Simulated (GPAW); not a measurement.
# Bands by layer and vacuum level of bilayer T-CdBr2, part 3 of 3

Wanted: the bands by layer, the work function or ionisation potential, and valence spectra of bilayer T-CdBr2. Spin–orbit coupling is left out of the bands unless a step names it.

GPAW 26.7.0; DFT, PBEsol, PAW datasets of GPAW, plane waves, scalar-relativistic.

So far, gap on the k-mesh (eV): step 2 (relaxing the atoms) 3.07.

### Step 3. Layer-resolved bands, DOS and potential (continued)

A(k,E), middle over k along the path and E. Zero: valence-band maximum.

Values in eV⁻¹, 12 rows by 16 columns, each cell a mean:
```
0.06 0.06 0.07 0.12 0.42 0.60 0.21 0.42 0.65 0.52 0.51 0.54 0.55 0.42 0.11 0.06
0.33 0.29 0.31 0.31 0.16 0.20 0.58 0.37 0.12 0.17 0.13 0.09 0.08 0.08 0.18 0.32
0.21 0.25 0.24 0.27 0.46 0.47 0.32 0.39 0.51 0.44 0.46 0.48 0.48 0.47 0.36 0.22
0.03 0.03 0.03 0.03 0.05 0.15 0.31 0.24 0.07 0.04 0.04 0.06 0.07 0.05 0.03 0.03
0.03 0.03 0.03 0.04 0.05 0.06 0.07 0.07 0.05 0.04 0.04 0.04 0.04 0.04 0.03 0.03
0.08 0.09 0.11 0.13 0.16 0.23 0.31 0.27 0.20 0.17 0.15 0.15 0.14 0.12 0.09 0.08
1.30 1.23 1.30 1.61 1.98 2.64 3.09 2.94 2.24 1.56 1.43 1.42 1.41 1.40 1.33 1.30
0.52 0.99 1.23 1.44 1.72 1.15 0.66 0.84 1.51 1.78 1.49 1.40 1.38 1.28 0.87 0.51
1.82 1.44 1.23 0.82 0.23 0.14 0.13 0.14 0.17 0.54 0.83 0.65 0.45 0.64 1.34 1.82
0.68 0.67 0.63 0.59 0.56 0.54 0.53 0.53 0.55 0.58 0.63 0.85 1.02 0.96 0.77 0.68
0.11 0.10 0.08 0.06 0.05 0.05 0.05 0.05 0.05 0.06 0.08 0.12 0.15 0.14 0.12 0.11
0.03 0.03 0.02 0.02 0.02 0.02 0.02 0.02 0.02 0.02 0.02 0.03 0.03 0.03 0.03 0.03
```
Columns: k along the path (Å⁻¹) from 0 to 2.51; rows upwards: E (eV) from -5.91 to 6.38.

Peaks of A(k,E) at the labelled points: for each region the eleven nearest the zero at most, each over 6 % of that point's highest, and the highest may be left out; weight and spread sum the levels within three half widths or 0.3 eV, so near peaks share levels. Peaks of the spectral function, the first 40 of 65 rows:

```csv
point,weight on,E (eV),A (1/eV),weight near the peak,rms spread of levels (eV)
K,total,-3.59,4.429,2,0
K,total,-2.37,8.252,6,0.17
K,total,-2.05,5.893,6,0.17
K,total,-0.51,7.569,4,0.06
K,total,4.43,4.275,2,0
K,top,-3.59,1.417,0.642,0
K,top,-2.37,2.529,1.783,0.169
K,top,-2.05,1.722,1.783,0.169
K,top,-0.51,2.155,1.16,0.064
K,top,4.43,1.521,0.712,0
K,middle,-3.59,1.595,0.716,0
K,middle,-2.37,3.195,2.434,0.172
K,middle,-2.05,2.448,2.434,0.172
K,middle,-0.51,3.26,1.681,0.054
K,middle,4.43,1.233,0.576,0
Γ,total,-3.37,2.614,2,0.152
Γ,total,-3.09,2.625,2,0.152
Γ,total,-1.17,2.824,1,0
Γ,total,-0.51,11,5,0.032
Γ,total,-0.03,9.174,6,0.212
Γ,total,3.07,2.305,1,0
Γ,total,3.69,2.311,1,0
Γ,total,5.23,4.319,2,0.002
Γ,top,-3.37,0.827,0.672,0.151
Γ,top,-3.09,0.928,0.672,0.151
Γ,top,-1.17,0.859,0.314,0
Γ,top,-0.51,2.99,1.356,0.033
Γ,top,-0.03,2.506,1.678,0.213
Γ,top,3.07,0.739,0.32,0
Γ,top,3.69,0.808,0.354,0
Γ,top,5.23,1.233,0.57,0.002
Γ,middle,-3.37,0.959,0.655,0.149
Γ,middle,-3.11,0.771,0.655,0.149
Γ,middle,-1.17,1.105,0.371,0
Γ,middle,-0.51,5.021,2.289,0.032
Γ,middle,-0.03,4.161,2.644,0.211
Γ,middle,3.07,0.824,0.36,0
Γ,middle,3.69,0.689,0.292,0
Γ,middle,5.23,1.836,0.859,0.002
M,total,-3.67,3.859,2,0.063
```

The planar mean, electrostatic potential oscillates, so the rows of the table below give means over windows of 1 Å about each position, cut where the curve ends. Its maxima inside the range that stand out by 2 % of the span (Å: eV): 8.2: -0.925, 9.8: -0.947, 12.2: 6.66, 14.5: -0.947, 16.1: -0.925. Its minima: 7.5: -9.17, 9.0: -9.37, 10.5: -9.22, 13.8: -9.22, 15.3: -9.37, 16.8: -9.17.

From the valence-band maximum. Table of planar mean, electrostatic potential by z; means over each step:

```csv
z (Å),"planar mean, electrostatic potential (eV)"
0,7.12
1,7.12
2,7.12
3,7.12
4,7.12
5,7.10
6,6.51
7,-2.01
8,-3.80
9,-6.84
10,-3.67
11,-2.34
12,6.27
13,2.28
14,-5.78
15,-5.55
16,-3.26
17,-5.61
18,5.35
19,7.05
20,7.12
21,7.12
22,7.12
23,7.12
24,7.12
```

The DOS has structure finer than the step of the table below, so its rows give means over 0.5 eV, whole bins alone (the curve runs from -15.1 to 7.79 eV). Peaks (eV: height): -13.31: 25.6, -6.61: 47.7, -3.51: 8.89, -0.21: 13.8, 4.29: 7.58.

The DOS by E, zero at the valence-band maximum; means over each step:

```csv
E (eV),DOS (states/eV/cell)
-14.5,0
-14.0,0.734
-13.5,11.4
-13.0,3.91
-12.5,0
-12.0,0
-11.5,0
-11.0,0
-10.5,0
-10.0,0
-9.5,0
-9.0,0
-8.5,0
-8.0,0
-7.5,3.0e-4
-7.0,12.4
-6.5,27.5
-6.0,0.0952
-5.5,0
-5.0,0
-4.5,0
-4.0,0.521
-3.5,6.66
-3.0,2.34
-2.5,3.83
-2.0,4.70
-1.5,7.89
-1.0,5.51
-0.5,10.7
0.0,5.90
0.5,0.00332
1.0,0
1.5,0
2.0,0
2.5,0
3.0,0.0629
3.5,0.660
4.0,3.95
4.5,3.32
5.0,0.0371
5.5,0.488
6.0,2.42
6.5,3.04
7.0,4.03
7.5,4.77
```

Electrostatic potential energy averaged over the atom's compensation charge by atom:

```csv
atom,electrostatic potential energy averaged over the atom's compensation charge (eV)
Br1,-117
Cd2,-95
Br3,-117
Br4,-117
Cd5,-95
Br6,-117
```

States with weight above 0.08 nearest the zero at K of the zone, within the window kept, -3.7 to 6.3 eV (levels that the program groups as degenerate share a row):

```csv
E (eV),"weight, total","weight, top","weight, middle"
-3.59,2.00,0.64,0.72
-2.43,1.00,0.21,0.57
-2.38,2.00,0.73,0.54
-2.26,1.00,0.26,0.49
-2.02,2.00,0.58,0.84
-0.59,1.00,0.35,0.31
-0.51,2.00,0.50,1.00
-0.42,1.00,0.31,0.37
4.44,2.00,0.71,0.58
```

States with weight above 0.08 nearest the zero at Γ of the zone, within the window kept, -3.7 to 6.3 eV (levels that the program groups as degenerate share a row):

```csv
E (eV),"weight, total","weight, top","weight, middle"
-3.39,1.00,0.31,0.39
-3.08,1.00,0.37,0.27
-1.18,1.00,0.31,0.37
-0.55,1.00,0.30,0.41
-0.54,2.00,0.47,1.05
-0.48,2.00,0.59,0.83
-0.06,2.00,0.60,0.79
0.00,2.00,0.49,1.03
3.06,1.00,0.32,0.36
3.70,1.00,0.35,0.29
```

States with weight above 0.08 nearest the zero at M of the zone, within the window kept, -3.7 to 6.3 eV (levels that the program groups as degenerate share a row):

```csv
E (eV),"weight, total","weight, top","weight, middle"
-3.05,1.00,0.28,0.43
-2.90,1.00,0.32,0.37
-1.64,1.00,0.33,0.34
-1.52,1.00,0.27,0.47
-1.45,1.00,0.28,0.43
-1.43,1.00,0.30,0.39
-0.55,1.00,0.32,0.35
-0.24,1.00,0.28,0.43
-0.17,1.00,0.29,0.43
-0.11,1.00,0.25,0.51
```

The largest force component on a free atom is 0.020 eV/Å, so the atoms are at rest for these settings too.

### Step 4. Outcome

| Item | Value |
| --- | --- |
| ionisation potential | 7.12 eV |
| electron affinity (Kohn–Sham) | 4.06 eV |

The valence top of bilayer T-CdBr2 lies 7.12 eV below the vacuum and the lowest empty level 4.06 eV. The gap on the path is direct at Γ. The in-plane lattice is the parent's, not this functional's own, and band edges are sensitive to such strain. Spin–orbit coupling is left out, which matters for the heavy atoms here. The affinity uses the Kohn–Sham gap, which is too small, so the true affinity is lower and the true ionisation potential usually higher.

Measured cost of the runs behind these results (GPAW, PBEsol, CdBr2, 6 atoms, cutoff 420 eV), all on 4 MPI ranks of Intel Xeon Platinum 8488C (Sapphire Rapids), shared host:

| run | k-mesh | wall time |
| --- | --- | --- |
| relaxation | 6×6×1 | 2.1 min |
| SCF and bands | 12×12×1 | 3.4 min |

[Logs are printed without paths, hosts, clocks, repeated set-up lines and the standing remarks that a program may print on its own settings, such as how far it seeks lower states.]

[Hosts, paths, dates, database ids (printed as entryN), source tags and the programs' standing remarks are cut or masked in the printed files.]

[Maps of the electrostatic potential energy from the unnamed code leave out the sawtooth potential of an applied field or a dipole correction, so their vacuum need not be flat; work functions include it.]
